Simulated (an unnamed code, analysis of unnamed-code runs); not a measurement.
# The vacancy V_O (F centre) in SiO2 (P3_121) at charge +1

How does the lattice of SiO2 (P3_121) respond to V_O (F centre) at charge +1, and which states lie at the filling edge? The model is a cell of 72 host atoms with 1 O taken out.

Method: plane-wave PAW DFT, LDA; relaxation and single points of a defect supercell at fixed charge in a uniform background, in the unnamed code.

## 1. The structure

The cell holds 71 atoms: 24 Si and 47 O. Cell: a = 9.736 Å, b = 9.736 Å, c = 10.733 Å, α = 90.0°, β = 90.0°, γ = 120.0°. It derives from SiO2 (space group P3_121). Nearest the centre at fractional (0.294, 0.432, 0.556): Si12 at 1.61 Å, Si27 at 1.61 Å, O30 at 2.61 Å, O13 at 2.61 Å, O6 at 2.62 Å, O31 at 2.63 Å, O17 at 2.65 Å, O7 at 2.65 Å. The cell carries charge +1.

Coordinates:

```xyz
71
Lattice="9.7358 0.0000 0.0000 -4.8679 8.4314 0.0000 0.0000 0.0000 10.7330" Properties=species:S:1:pos:R:3 pbc="T T T"
Si    2.2631    0.0000    1.7888
Si   -1.1316    1.9599    3.5777
Si    1.3024    2.2558    0.0000
O     1.3305    1.1629    1.1859
O     3.1955    0.5708    2.9747
O     2.7758    2.4820    4.7635
O     0.3419    1.7337    4.1806
O    -1.1034    3.0528    2.3918
O     0.7616    3.6449    0.6029
Si    2.2631    0.0000    7.1553
Si   -1.1316    1.9599    8.9441
Si    1.3024    2.2558    5.3665
O     1.3305    1.1629    6.5524
O     3.1955    0.5708    8.3412
O     2.7758    2.4820   10.1300
O     0.3419    1.7337    9.5471
O    -1.1034    3.0528    7.7582
Si   -0.1708    4.2157    1.7888
Si   -3.5655    6.1756    3.5777
Si   -1.1316    6.4715    0.0000
O    -1.1034    5.3786    1.1859
O     0.7616    4.7865    2.9747
O     0.3419    6.6977    4.7635
O    -2.0921    5.9494    4.1806
O    -3.5374    7.2685    2.3918
O    -1.6724    7.8606    0.6029
Si   -0.1708    4.2157    7.1553
Si   -3.5655    6.1756    8.9441
Si   -1.1316    6.4715    5.3665
O    -1.1034    5.3786    6.5524
O     0.7616    4.7865    8.3412
O     0.3419    6.6977   10.1300
O    -2.0921    5.9494    9.5471
O    -3.5374    7.2685    7.7582
O    -1.6724    7.8606    5.9694
Si    7.1310    0.0000    1.7888
Si    3.7363    1.9599    3.5777
Si    6.1703    2.2558    0.0000
O     6.1984    1.1629    1.1859
O     8.0634    0.5708    2.9747
O     7.6437    2.4820    4.7635
O     5.2097    1.7337    4.1806
O     3.7644    3.0528    2.3918
O     5.6295    3.6449    0.6029
Si    7.1310    0.0000    7.1553
Si    3.7363    1.9599    8.9441
Si    6.1703    2.2558    5.3665
O     6.1984    1.1629    6.5524
O     8.0634    0.5708    8.3412
O     7.6437    2.4820   10.1300
O     5.2097    1.7337    9.5471
O     3.7644    3.0528    7.7582
O     5.6295    3.6449    5.9694
Si    4.6971    4.2157    1.7888
Si    1.3024    6.1756    3.5777
Si    3.7363    6.4715    0.0000
O     3.7644    5.3786    1.1859
O     5.6295    4.7865    2.9747
O     5.2097    6.6977    4.7635
O     2.7758    5.9494    4.1806
O     1.3305    7.2685    2.3918
O     3.1955    7.8606    0.6029
Si    4.6971    4.2157    7.1553
Si    1.3024    6.1756    8.9441
Si    3.7363    6.4715    5.3665
O     3.7644    5.3786    6.5524
O     5.6295    4.7865    8.3412
O     5.2097    6.6977   10.1300
O     2.7758    5.9494    9.5471
O     1.3305    7.2685    7.7582
O     3.1955    7.8606    5.9694
```

Screening for the image-charge correction: ε∞ = (2.48, 2.48, 2.52), ε0 = (4.62, 4.62, 4.84), from a response run on this crystal (DFPT, PBEsol) at that run's own cell.

The cell's shortest repeat is 9.7 Å.

The run is spin-polarised, with the moment locked to 1 μB.

## 2. Relaxing the atoms, LDA

Each atom starts 0.05 Å or so off its site in a random direction. Forces are taken at the zone centre alone. The cell holds 1 electron fewer than the neutral one, with a uniform background that keeps it neutral on the whole. The electron count is odd, so at least one spin is unpaired; this run locks the moment at 1 μB.

Contents of qp1_M1.relax_smeared/input.yaml:

```yaml
crystal:
  lattice:
    - [4.86787855, 0.0, 0.0]
    - [-2.43393927, 4.21570649, 0.0]
    - [0.0, 0.0, 5.36648078]
  atoms:
    - { symbol: Si, position: [0.46491166, 0.0, 0.33333333] }
    - { symbol: Si, position: [0.0, 0.46491166, 0.66666667] }
    - { symbol: Si, position: [0.53508834, 0.53508834, 0.0] }
    - { symbol: O, position: [0.41124689, 0.27585145, 0.22098078] }
    - { symbol: O, position: [0.72414855, 0.13539543, 0.55431411] }
    - { symbol: O, position: [0.86460457, 0.58875311, 0.88764744] }
    - { symbol: O, position: [0.27585145, 0.41124689, 0.77901922] }
    - { symbol: O, position: [0.13539543, 0.72414855, 0.44568589] }
    - { symbol: O, position: [0.58875311, 0.86460457, 0.11235256] }
  supercell: [2, 2, 2]
  defects: [{ vacancy: 17 }]
total_charge: 1
basis:
  ecutwfc: 420
  xc_grid: 2
hamiltonian:
  xc: lda
kpoints:
  mp_grid: { grid: [1, 1, 1] }
magnetization:
  spin_polarized: true
  initial_magnetization: 1
  spin_locking: { lock_magnetization: hard }
scf:
  occupations: { method: fermi_dirac, width: 0.01 }
  max_iter: 100
output:
  forces: true
  charged_corrections: { epsilon: [2.48, 2.48, 2.52], static_epsilon: [4.62, 4.62, 4.84] }
relax:
  f_tol: 0.01
  max_steps: 80
  random_displacement: { amplitude: 0.05, seed: 4899 }
checkpoint:
  write: "../qp1_M1.relax_smeared.run"
  compress: false
  write_wavefunctions: true
  write_every: 100000
```

Run with:

```
$ dft run input.yaml --threads 8 --pin off --max-ram 14131MiB --backend cpu --events-out ev --progress --plain --runs-dir out
```

Numbers of over 12 decimals in the logs are rounded to 6 here.

What it wrote:

```text
[... repeated set-up lines and file paths are left out, and long positions are rounded to six places ...]
Engine: dft, aarch64-unknown-linux-gnu
Pseudopotentials: kind: paw
Pseudopotential: Si, paw, valence charge 4, recommended cutoff 420 eV (normal), Si.paw
Pseudopotential: O, paw, valence charge 6, recommended cutoff 420 eV (normal), O.paw
Functional definition: SPW92
  exchange = slater_x
  correlation = pw_c
Crystal: 71 atoms, lattice volume = 881.028 Å³
Basis set: ecut = 420 eV, 17231 PW (Γ), exchange–correlation on 144×144×144 points (8 copies of the dense FFT grid, shifted against one another)
Bands: 260, of which v1, the nominal top of the filled ones, is band 189 counted from 1 (188 counted from 0)
Symmetry: 1 space group operations
k-points: 1
Non-local potential: Si, projectors of the file, l = 0: 2, l = 1: 2, l = 2: 2
Non-local potential: O, projectors of the file, l = 0: 2, l = 1: 2, l = 2: 1
PAW form: soft (Blöchl's): semilocal exchange-correlation on the pseudo side does not see the compensation charge
PAW frozen core: Si, regenerated for the run's functional, and the local potential with it (the file was generated under x = pbe(κ = 0.804, μ = 0.219515), c = pbe(β = 0.066725))
PAW frozen core: O, regenerated for the run's functional, and the local potential with it (the file was generated under x = pbe(κ = 0.804, μ = 0.219515), c = pbe(β = 0.066725))
PAW one-centre angular grid: Si, 110 points (default); XC on 64 Gauss nodes
PAW one-centre angular grid: O, 110 points (default); XC on 64 Gauss nodes
Initial density: superposition of atomic densities (chi_scale 0.1, normalization cell, long waves kept (reshape's long-wave potential 0.18 eV rms))
Starting moments: Σ|m| = 1 μB on 71 of 71 sites
Initial wavefunctions: pseudopotential atomic-orbital guess
Functional: x = slater, c = lda
SCF iter   1: F=—  HF=-40829.329589 eV  |F-HF|=—  |Δ(HF+E_count)|=         —  Δρ=6.53e-2 (↑6.40e-2 ↓6.53e-2)  dr2=1.34e2  dr2_m=1.29e-1  M=1.000 μB ∫|m|=1.042 μB  β_m=0.30  ethr=3.10e-3  ⟨swp⟩=6.0  Hψ=2310  notcnv=0  defer=46
preconditioner: auto → Resta (q_TF=auto, 2.368 Å⁻¹)  ε∞=2.9  [insulator: Δε(μ)=3.204 eV  Ē_g=17.838 eV  σ=0.010 eV  W_gap=1.00  n_scr=212 (ndim 8)  ℏωp=24.3 eV  f_vac=0.002  D(μ)=0.00/eV (n_scr^D=0)  ε∞_Penn≈2.9]
spin=Collinear: Resta preconditioning applied to the charge; magnetization (m = ρ↑ − ρ↓) channel mixes plain (no charge-response kernel on spin).
SCF iter   2: F=—  HF=-40795.399868 eV  |F-HF|=—  |Δ(HF+E_count)|=    3.39e1  Δρ=2.99e-2 (↑2.91e-2 ↓2.99e-2)  dr2=2.82e1  dr2_m=6.42e-2  M=1.000 μB ∫|m|=1.033 μB  β_m=0.41  ethr=3.10e-3  ⟨swp⟩=3.0  Hψ=993  notcnv=0  defer=134
SCF iter   3: F=—  HF=-40787.717124 eV  |F-HF|=—  |Δ(HF+E_count)|=    7.68e0  Δρ=1.29e-2 (↑1.28e-2 ↓1.29e-2)  dr2=2.84e0  dr2_m=1.27e-2  M=1.000 μB ∫|m|=1.081 μB  β_m=0.67  ethr=3.10e-3  ⟨swp⟩=3.5  Hψ=839  notcnv=0  defer=134
SCF iter   4: F=—  HF=-40787.046418 eV  |F-HF|=—  |Δ(HF+E_count)|=   6.71e-1  Δρ=1.26e-3 (↑1.21e-3 ↓1.26e-3)  dr2=4.60e-2  dr2_m=3.23e-4  M=1.000 μB ∫|m|=1.046 μB  β_m=0.69  ethr=7.54e-4  ⟨swp⟩=3.5  Hψ=988  notcnv=0  defer=134
SCF iter   5: F=—  HF=-40787.050010 eV  |F-HF|=—  |Δ(HF+E_count)|=   3.59e-3  Δρ=6.14e-4 (↑5.74e-4 ↓6.14e-4)  dr2=9.87e-3  dr2_m=9.08e-5  M=1.000 μB ∫|m|=1.034 μB  β_m=0.73  ethr=1.22e-5  ⟨swp⟩=3.0  Hψ=757  notcnv=0  defer=134
SCF iter   6: F=—  HF=-40787.051642 eV  |F-HF|=—  |Δ(HF+E_count)|=   1.63e-3  Δρ=2.87e-4 (↑2.75e-4 ↓2.87e-4)  dr2=2.05e-3  dr2_m=1.40e-5  M=1.000 μB ∫|m|=1.029 μB  β_m=0.71  ethr=2.62e-6  ⟨swp⟩=3.0  Hψ=771  notcnv=0  defer=134
SCF iter   7: F=—  HF=-40787.051911 eV  |F-HF|=—  |Δ(HF+E_count)|=   2.69e-4  Δρ=6.18e-5 (↑6.09e-5 ↓6.18e-5)  dr2=1.12e-4  dr2_m=9.88e-7  M=1.000 μB ∫|m|=1.028 μB  β_m=0.75  ethr=5.45e-7  ⟨swp⟩=2.0  Hψ=813  notcnv=0  defer=134
SCF iter   8: F=—  HF=-40787.051950 eV  |F-HF|=—  |Δ(HF+E_count)|=   3.94e-5  Δρ=3.91e-5 (↑3.73e-5 ↓3.91e-5)  dr2=3.94e-5  dr2_m=7.99e-8  M=1.000 μB ∫|m|=1.028 μB  β_m=0.66  ethr=2.97e-8  ⟨swp⟩=2.0  Hψ=763  notcnv=0  defer=134
SCF iter   9: F=—  HF=-40787.051947 eV  |F-HF|=—  |Δ(HF+E_count)|=   3.83e-6  Δρ=6.85e-6 (↑6.54e-6 ↓6.85e-6)  dr2=1.31e-6  dr2_m=1.01e-8  M=1.000 μB ∫|m|=1.028 μB  β_m=0.79  ethr=6.63e-10  ⟨swp⟩=3.0  Hψ=1778  notcnv=0
SCF iter  10: F=-40787.051947 eV  HF=-40787.051948 eV  |F-HF|=3.94e-7  |Δ(HF+E_count)|=   1.04e-6  Δρ=4.65e-6 (↑4.47e-6 ↓4.65e-6)  dr2=5.44e-7  dr2_m=1.26e-9  M=1.000 μB ∫|m|=1.028 μB  ethr=3.46e-10  ⟨swp⟩=3.0  Hψ=1258  notcnv=0
SCF 1 converged in 10 iterations: F = -40787.051947 eV  dr2 = 5.44e-7
  greatest PAW one-centre occupation: 0.866 electrons in one spin orbital (limit 2), on the O atom at site 29 (counted from 0), in its partial waves of l = 0
relax step   1: F+E_penalty+E_count = -40787.05194722 eV  Δ(F+E_penalty+E_count) = +0.000e0 eV  max|allowed force component| = 4.458e0 eV/Å  Δτ_max = 0.0000 Å  (10 SCF iters, dr2 threshold 2.50e-6 eV, accepted)
[... the SCF cycles and remarks between the steps are left out from here to the last step ...]
relax step   2: F+E_penalty+E_count = -40788.87060752 eV  Δ(F+E_penalty+E_count) = -1.819e0 eV  max|allowed force component| = 2.783e0 eV/Å  Δτ_max = 0.0410 Å  (6 SCF iters, dr2 threshold 1.00e-4 eV, accepted)
relax step   3: F+E_penalty+E_count = -40790.27020768 eV  Δ(F+E_penalty+E_count) = -1.400e0 eV  max|allowed force component| = 4.335e-1 eV/Å  Δτ_max = 0.1944 Å  (6 SCF iters, dr2 threshold 1.00e-4 eV, accepted)
relax step   4: F+E_penalty+E_count = -40790.30367487 eV  Δ(F+E_penalty+E_count) = -3.347e-2 eV  max|allowed force component| = 1.850e-1 eV/Å  Δτ_max = 0.0543 Å  (6 SCF iters, dr2 threshold 1.17e-5 eV, accepted)
relax step   5: F+E_penalty+E_count = -40790.31619560 eV  Δ(F+E_penalty+E_count) = -1.252e-2 eV  max|allowed force component| = 7.662e-2 eV/Å  Δτ_max = 0.0361 Å  (7 SCF iters, dr2 threshold 2.14e-6 eV, accepted)
relax step   6: F+E_penalty+E_count = -40790.32292183 eV  Δ(F+E_penalty+E_count) = -6.726e-3 eV  max|allowed force component| = 6.409e-2 eV/Å  Δτ_max = 0.0231 Å  (6 SCF iters, dr2 threshold 1.01e-6 eV, accepted)
relax step   7: F+E_penalty+E_count = -40790.33449948 eV  Δ(F+E_penalty+E_count) = -1.158e-2 eV  max|allowed force component| = 7.090e-2 eV/Å  Δτ_max = 0.0856 Å  (8 SCF iters, dr2 threshold 7.04e-7 eV, accepted)
relax step   8: F+E_penalty+E_count = -40790.33762851 eV  Δ(F+E_penalty+E_count) = -3.129e-3 eV  max|allowed force component| = 9.879e-2 eV/Å  Δτ_max = 0.0451 Å  (6 SCF iters, dr2 threshold 3.52e-6 eV, accepted)
relax step   9: F+E_penalty+E_count = -40790.33904681 eV  Δ(F+E_penalty+E_count) = -1.418e-3 eV  max|allowed force component| = 3.920e-2 eV/Å  Δτ_max = 0.0391 Å  (6 SCF iters, dr2 threshold 9.76e-6 eV, accepted)
relax step  10: F+E_penalty+E_count = -40790.33956726 eV  Δ(F+E_penalty+E_count) = -5.204e-4 eV  max|allowed force component| = 1.012e-2 eV/Å  Δτ_max = 0.0180 Å  (7 SCF iters, dr2 threshold 2.42e-7 eV, accepted)
SCF iter   1: F=—  HF=-40790.340444 eV  |F-HF|=—  |Δ(HF+E_count)|=         —  Δρ=3.58e-4 (↑3.50e-4 ↓3.58e-4)  dr2=2.64e-3  dr2_m=3.00e-5  M=1.000 μB ∫|m|=1.027 μB  β_m=0.30  ethr=6.78e-6  ⟨swp⟩=6.0  Hψ=1453  notcnv=0  defer=134
SCF iter   2: F=—  HF=-40790.339961 eV  |F-HF|=—  |Δ(HF+E_count)|=   4.83e-4  Δρ=2.57e-4 (↑2.51e-4 ↓2.57e-4)  dr2=1.38e-3  dr2_m=1.58e-5  M=1.000 μB ∫|m|=1.027 μB  β_m=0.65  ethr=7.01e-7  ⟨swp⟩=1.0  Hψ=598  notcnv=0  defer=134
SCF iter   3: F=—  HF=-40790.339488 eV  |F-HF|=—  |Δ(HF+E_count)|=   4.73e-4  Δρ=4.38e-5 (↑4.28e-5 ↓4.38e-5)  dr2=3.38e-5  dr2_m=5.93e-8  M=1.000 μB ∫|m|=1.026 μB  β_m=0.62  ethr=3.65e-7  ⟨swp⟩=2.0  Hψ=733  notcnv=0  defer=134
SCF iter   4: F=—  HF=-40790.339732 eV  |F-HF|=—  |Δ(HF+E_count)|=   2.44e-4  Δρ=1.65e-5 (↑1.61e-5 ↓1.65e-5)  dr2=4.38e-6  dr2_m=2.11e-8  M=1.000 μB ∫|m|=1.026 μB  β_m=0.77  ethr=8.97e-9  ⟨swp⟩=2.0  Hψ=763  notcnv=0  defer=134
SCF iter   5: F=—  HF=-40790.339731 eV  |F-HF|=—  |Δ(HF+E_count)|=   4.36e-8  Δρ=5.11e-6 (↑5.11e-6 ↓5.05e-6)  dr2=7.12e-7  dr2_m=1.16e-9  M=1.000 μB ∫|m|=1.026 μB  β_m=0.71  ethr=1.16e-9  ⟨swp⟩=2.0  Hψ=762  notcnv=0  defer=134
SCF iter   6: F=—  HF=-40790.339731 eV  |F-HF|=—  |Δ(HF+E_count)|=   1.79e-7  Δρ=1.99e-6 (↑1.97e-6 ↓1.99e-6)  dr2=1.07e-7  dr2_m=2.19e-10  M=1.000 μB ∫|m|=1.026 μB  β_m=0.74  ethr=1.89e-10  ⟨swp⟩=2.0  Hψ=761  notcnv=0  defer=134
SCF iter   7: F=-40790.339731 eV  HF=-40790.339731 eV  |F-HF|=4.48e-9  |Δ(HF+E_count)|=   1.59e-8  Δρ=7.88e-7 (↑7.88e-7 ↓7.87e-7)  dr2=1.76e-8  dr2_m=5.37e-11  M=1.000 μB ∫|m|=1.026 μB  ethr=2.65e-11  ⟨swp⟩=3.5  Hψ=1401  notcnv=0
SCF 11 converged in 7 iterations: F = -40790.339731 eV  dr2 = 1.76e-8
relax step  11: F+E_penalty+E_count = -40790.33973126 eV  Δ(F+E_penalty+E_count) = -1.640e-4 eV  max|allowed force component| = 6.423e-3 eV/Å  Δτ_max = 0.0129 Å  (7 SCF iters, accepted)
NSCF: frozen V_eff on 1 k-points
the band table was solved once a step of the walk had ended and its energy, with any forces and stress, was formed, with the checks that follow a solve (2390 applications of the Hamiltonian). They found nothing against the state; [...]
SCF converged after 7 iterations
Stability checked in part: among states of this total moment the steps that led to this state did not find it unstable. No probe was made; neither looks for a lower state of another moment (fixed_total_moment; see scf.lower_state_search)
Magnetization: 1.0000 μB (189.0000 up, 188.0000 down)
Absolute magnetization: 1.0293 μB (∫|ρ↑−ρ↓|, with the PAW one-centre terms)
Spin contamination: 0.0011 ħ² per cell (⟨S²⟩ above its minimum at these occupations)
Per-site moments (μB) at R_I (Å): [(4.0549190957182115e-5, 0.662909), (0.000181598, 0.659387), (-4.4724513077686e-6, 0.662272), [... 68 left out ...]
Free energy (F): -40790.339731 eV
Harris-Foulkes:  -40790.339731 eV  (|F-HF|=4.48e-9)
Internal energy: -40790.339731 eV  (E = F + TS)
E sigma→0 (E₀):  -40790.339731 eV
Fermi energy:    3.458787 (↑ 5.518098, ↓ 3.167808) eV
--- Per-component energies (eV) ---
  E_band       = -1651.838414
  E_kinetic    = 9420.747527
  E_local      = -22947.711217  (includes V_loc(G=0)·N_el)
  E_nonlocal   = 2961.502928
  E_hartree    = 8158.317209
  E_xc         = -4738.220963
  E_vxc        = -5535.466857  (∫ρ·V_xc dr)
  E_paw        = -18642.654421  (= ΣΔE_a)
  E_vpaw       = -1867.673582  (= ΣTr[D̂ρ^β])
  E_aug_tail   = 0.124565  (compensation charges beyond the density's cutoff)
  E_ewald      = -15009.024605
  E_core_change = 6.579247  (= ΣΔE_core)
  E_smearing   = -0.000000  (= −TS)
  E_closure    = 0.000000  (closes the sum)
  E_deformation_potential = 12.138977  (in the stress; not in F)
  Σ components = -40790.339731   (vs F -40790.339731, Δ=0.00e0)
--- Forces (eV/Å), atoms counted from 1 ---
  atom   1  Si    -0.00179454     0.00042397     0.00133343
  atom   2  Si    -0.00047387    -0.00058785    -0.00047421
  [... 3 atoms left out ...]
  atom   6  O     -0.00062755    -0.00022340     0.00382049
  atom   7  O     -0.00434245     0.00165339    -0.00235215
  [... 4 atoms left out ...]
  atom  12  Si     0.00424302    -0.00125202    -0.00313145
  atom  13  O     -0.00156904     0.00183137    -0.00439515
  [... 3 atoms left out ...]
  atom  17  O      0.00068125    -0.00025115     0.00073761
  [... 4 atoms left out ...]
  atom  22  O     -0.00113206    -0.00219389    -0.00348247
  [... 4 atoms left out ...]
  atom  27  Si    -0.00149365     0.00300199     0.00408332
  [... 2 atoms left out ...]
  atom  30  O     -0.00037571     0.00019928     0.00097305
  atom  31  O     -0.00118866    -0.00096058    -0.00065690
  [... 9 atoms left out ...]
  atom  41  O     -0.00045190    -0.00108982     0.00062676
  [... 30 atoms left out ...]
  max |Σ_I F_I| component: 1.50e-5 eV/Å
--- Charged-cell corrections in eV (Makov–Payne, q = +1.000 e, ε = [4.620, 4.620, 4.840]) ---
  F (periodic)     = -40790.339731  (uncorrected; the corrections below are reported, never added to it)
  E_corr1          = +0.454494  (monopole, q²α_M/2ε̄L, of the cell on which ε is isotropic)
  F Makov-Payne    = -40789.885238  (F + E_corr1; no measured alignment; for a localised charge, not one spread in a band: unchecked)
  no potential alignment in this run, which stands beside a crystal: run the host's input off dft write-host-input, and read the two finished runs by dft place-levels (neither reads a slab, a wire or a sheet, whose cell leaves a vacuum)
--- Band table (eV) ---
  k-point 0 ↑: bands = ["-16.8835", "-16.6084", "-16.4040", "-16.3688", [... 252 left out ...] "13.9158", "14.0351", "14.0447", "14.0965"]
  k-point 0 ↓: bands = ["-16.8535", "-16.5534", "-16.3779", "-16.3389", [... 252 left out ...] "13.9329", "14.0439", "14.0510", "14.1060"]
--- Relaxed structure (11 steps of the walk, 11 accepted, 0 SCFs on fresh bases) ---
  F+E_penalty+E_count = -40790.33973126 eV   max|allowed force component| = 6.423e-3 eV/Å
  atoms:
    - { symbol: Si, position: [0.229727, -0.002076, 0.166795] }
    - { symbol: Si, position: [-0.005141, 0.240771, 0.334564] }
    [... 3 atoms left out ...]
    - { symbol: O, position: [0.431619, 0.308379, 0.443701] }
    - { symbol: O, position: [0.133962, 0.223539, 0.403804] }
    [... 4 atoms left out ...]
    - { symbol: Si, position: [0.265172, 0.260510, 0.505641] }
    - { symbol: O, position: [0.209573, 0.130071, 0.611646] }
    [... 3 atoms left out ...]
    - { symbol: O, position: [0.070862, 0.347821, 0.715089] }
    [... 4 atoms left out ...]
    - { symbol: O, position: [0.366492, 0.571090, 0.276663] }
    [... 4 atoms left out ...]
    - { symbol: Si, position: [0.236808, 0.486379, 0.667083] }
    [... 2 atoms left out ...]
    - { symbol: O, position: [0.220350, 0.609687, 0.582556] }
    - { symbol: O, position: [0.371620, 0.559122, 0.770554] }
    [... 9 atoms left out ...]
    - { symbol: O, position: [0.923187, 0.301606, 0.440970] }
    [... 30 atoms left out ...]
```

Elapsed: 46 s, on 8 threads of Arm Neoverse V2, shared host; peak memory 1.5 GiB.

Step by step:

```tsv
step	energy less that of the first step (eV)	largest force component (eV/Å)
1	0.0000	4.4580
2	-1.8187	2.7826
3	-3.2183	0.4335
4	-3.2517	0.1850
5	-3.2642	0.0766
6	-3.2710	0.0641
7	-3.2826	0.0709
8	-3.2857	0.0988
9	-3.2871	0.0392
10	-3.2876	0.0101
11	-3.2878	0.0064
```

The atoms that moved most (Å, from the sites as typed, ahead of the random displacement, the mean shift of all atoms taken out):

```tsv
atom	dx	dy	dz	length
O30	0.275	-0.236	-0.297	0.469
O7	-0.131	0.153	0.156	0.255
O35	0.055	-0.173	0.129	0.223
O17	0.095	-0.118	-0.081	0.172
O31	0.129	-0.071	-0.068	0.162
O23	0.025	0.117	-0.110	0.162
Si27	0.103	-0.113	0.007	0.153
O41	-0.129	0.063	-0.028	0.147
```

The largest force component ends at 0.0064 eV/Å, within the tolerance of 0.01 eV/Å. The energy fell by 3.29 eV, counted from the randomly displaced start.

Neighbours of the ideal centre at the end:

```tsv
atom	distance (Å)
Si27	1.518
Si12	1.642
O30	2.197
O7	2.464
O6	2.512
O31	2.541
O17	2.556
O13	2.695
```

(Continued in part 2 of 2.)

[Logs are printed without paths, hosts, clocks, repeated set-up lines and the standing remarks that a program may print on its own settings, such as how far it seeks lower states.]

[Hosts, paths, dates, database ids (printed as entryN), source tags and the programs' standing remarks are cut or masked in the printed files.]

[A defect's name tells the site on which it was built; relaxed atoms can leave that site.]

[For some hosts the program warned that the k-mesh of the response run may be too coarse for force constants and the static dielectric constant; such warnings are not shown here.]
